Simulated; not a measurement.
# Electronic dielectric constant of cubic BaTiO₃ under uniform compression: fixed-polarisability rules and the implied change of polarisability

## Problem

To estimate how the refractive index of a crystal answers to hydrostatic pressure or thermal expansion, one often assigns each formula unit a fixed polarisability and lets only the density change. This problem tests that habit on cubic BaTiO₃ (space group Pm-3m). Only the electronic dielectric constant ε is meant: the ions are clamped, so the large contribution of the soft polar mode is absent, and ε = n², with n the refractive index well below the absorption edge.

The constant has been computed at two volumes with the PBE density functional, as an independent-particle response without local fields. The starting structure came from the Crystallography Open Database. The second cell is a uniformly scaled copy of the first, with the same fractional positions.

| quantity | symbol | value | unit | origin |
| --- | --- | --- | --- | --- |
| volume per formula unit, reference cell | V_1 | 64.29 | Å³ | from the cell |
| electronic dielectric constant there, mean of the principal values (independent particles, no local fields) | ε_1 | 6.836 | – | computed [1] |
| volume per formula unit, scaled cell | V_2 | 60.43 | Å³ | from the cell |
| computed constant at the second volume, used only to infer the change of polarisability | ε_2 | 6.736 | – | computed [1] |
| least direct gap at the first volume | E(g,1) | 1.91 | eV | computed [1] |
| least direct gap at the second volume | E(g,2) | 1.97 | eV | computed [1] |

[1] Computed: unnamed code, DFT, PBE, plane-wave PAW, default files, scalar-relativistic, independent-particle optical response without local fields.

(a) Derive the relation between ε and the volume V per formula unit for a fixed polarisability α, with and without the Lorentz local field, and compare both with the empirical Gladstone-Dale rule.

(b) From ε₁ alone, predict the constant at V₂ by each of the three rules.

(c) Use ε₂ to find the polarisability at V₂ and the exponent Λ in α ∝ V^Λ.

(d) Compare the predictions with the computed ε₂ and explain the differences.

## Solution

### From the dipole to the dielectric constant

In Gaussian units, the dipole moment per volume is

P = (α/V) E_loc, with E_loc = E + bP.

For Lorentz's value of b, cut a sphere around the dipole. The polarised medium outside leaves a surface charge density of magnitude P|cos θ| on the wall, and its field at the centre, along P, is

2πP ∫₀^π cos²θ sin θ dθ = 4πP/3.

The dipoles inside the sphere add terms proportional to Σ(3z² − r²)/r⁵. These cancel at a site of cubic symmetry, where x², y² and z² have equal sums, leaving b = 4π/3. In the perovskite structure the Ba and Ti sites have this symmetry but the O sites do not, so a single α with Lorentz's b is already an approximation.

Eliminating E_loc gives P(1 − bα/V) = (α/V)E, and with ε = 1 + 4πP/E,

ε − 1 = (4πα/V) / (1 − bα/V).

For b = 0 this is the Drude form:

V(ε − 1) = 4πα.

For b = 4π/3, write x = 4πα/(3V). Then ε − 1 = 3x/(1 − x) and ε + 2 = 3/(1 − x), whose ratio is the Lorentz-Lorenz rule:

(ε − 1)/(ε + 2) = x, or V(ε − 1)/(ε + 2) = 4πα/3.

The Gladstone-Dale rule, V(n − 1) = constant, has no such derivation. For small ε − 1 the three agree, because (ε − 1)/(ε + 2) ≈ (ε − 1)/3 and n − 1 ≈ (ε − 1)/2. For larger ε they separate, as their slopes with density ρ show:

- Drude: dε/d ln ρ = ε − 1
- Gladstone-Dale: dε/d ln ρ = 2n(n − 1)
- Lorentz-Lorenz: dε/d ln ρ = (ε − 1)(ε + 2)/3

All are positive, so every rule predicts that ε rises under compression. At the present ε the Lorentz-Lorenz slope is about three times the Drude slope.

### Predictions with a fixed dipole

The ratio of densities is

ρ₂/ρ₁ = V₁/V₂ = 64.29 Å³ / 60.43 Å³ = 1.064.

For Lorentz-Lorenz, the factor x is found at V₁, scaled with the density, and converted back:

x₁ = (6.836 − 1)/(6.836 + 2) = 0.6605

x₂ = 0.6605 × 1.064 = 0.7028

ε_LL = (1 + 2x₂)/(1 − x₂) = (1 + 2 × 0.7028)/(1 − 0.7028) = 8.094

The Drude form gives

ε_D = 1 + (6.836 − 1) × 1.064 = 7.210.

The Gladstone-Dale rule, evaluated without rounding the square root, gives

ε_GD = [1 + (√6.836 − 1) × 1.064]² = 7.387.

### The polarisability implied by the second volume

Inverting the Lorentz-Lorenz rule at each volume gives

α₁ = 3V₁x₁/(4π) = 3 × 64.29 Å³ × 0.6605/(4π) = 10.14 Å³

α₂ = [3 × 60.43 Å³/(4π)] × (6.736 − 1)/(6.736 + 2) = 9.472 Å³

With α ∝ V^Λ,

Λ = ln(α₂/α₁)/ln(V₂/V₁) = ln(9.472/10.14)/ln(60.43/64.29) = (−0.06815)/(−0.06192) = 1.1.

A fixed dipole would have Λ = 0. At Λ = 1 the ratio α/V, and with it ε, would not change. Here the polarisability shrinks slightly faster than the volume.

### Why the rules miss

| quantity | estimate | reference | unit | estimate less reference |
| --- | --- | --- | --- | --- |
| Lorentz-Lorenz, against the calculation at the second volume | 8.094 | 6.736 (a) | – | +1.36 (+20 %) |
| Drude form, against the calculation at the second volume | 7.210 | 6.736 (a) | – | +0.47 (+7.0 %) |
| Gladstone-Dale, against the calculation at the second volume | 7.387 | 6.736 (a) | – | +0.65 (+9.7 %) |

(a) Full calculation, as in [1].

The rules fail in sign: they predict a rise, while the computed constant falls by about 0.10.

The order of the three misses does not show which local field is right for BaTiO₃. The reference leaves out local fields, so the Drude form is the one that matches its construction. Of the Lorentz-Lorenz excess, about 0.88 is the difference between ε_LL and ε_D, an amplification that the reference cannot contain. The remaining 0.47 is the Drude miss, and it measures the change of polarisability.

For the same reason, α₁ and α₂ are effective quantities. Since d ln x = 3 dε/[(ε − 1)(ε + 2)] while d ln(ε − 1) = dε/(ε − 1), the Drude form makes Λ − 1 about three times larger, which puts Λ near 1.3. That Λ exceeds 1 does not depend on this choice, because ε rises with α/V in both forms.

A bound-electron picture shows what shrinks the dipole. An electron held with frequency E_P/ħ is displaced by a static field in proportion to 1/E_P², so α ∝ 1/E_P² and, without local fields,

ε − 1 ∝ 1/(V E_P²).

This is Penn's form, with E_P an average gap. The density rises by about 6% while ε − 1 falls by about 2%, so E_P must grow by about 4%. The least direct gap, the relevant edge for vertical transitions although the fundamental gap is indirect, widens from 1.91 to 1.97 eV, or about 3%. This supports a widening of the gaps as the cause, but does not prove it, since one edge does not fix the average.

### What limits the accuracy

The limiting input for Λ is the small difference ε₂ − ε₁. An error δ in it changes the exponent by

δΛ ≈ 3δ/[(ε − 1)(ε + 2) ln(V₂/V₁)] ≈ −δ.

Raising the difference by 0.1 would therefore bring Λ down to 1 and remove the fall of ε. The calculation's own estimate of its numerical error is about 0.4 % of ε at each volume, or roughly 0.03, which is smaller than the fall.

The functional's error need not cancel. PBE gaps are too small, and in Penn's form Λ = −2 d ln E_P/d ln V. If the true average gap is larger but widens by the same energy, Λ drops in inverse proportion to it. From 1.3, it would reach 1 for an average gap about 30% larger. A smaller correction would weaken the fall without removing it, but the data here do not fix its size. The failure of the fixed dipole is thus much safer than the sign of the small change in ε.

Wall times in the study that this comes from, which may hold more runs than are used here (SCF and optical response, PBE, BaTiO3, 5 atoms, k-mesh 6×6×6, cutoff 420 eV, dense mesh 6×6×6): 2 runs, 12 to 14 s each, on 4 threads of Intel Xeon Platinum 8259CL at 2.50GHz (Skylake/Cascade Lake), shared host.
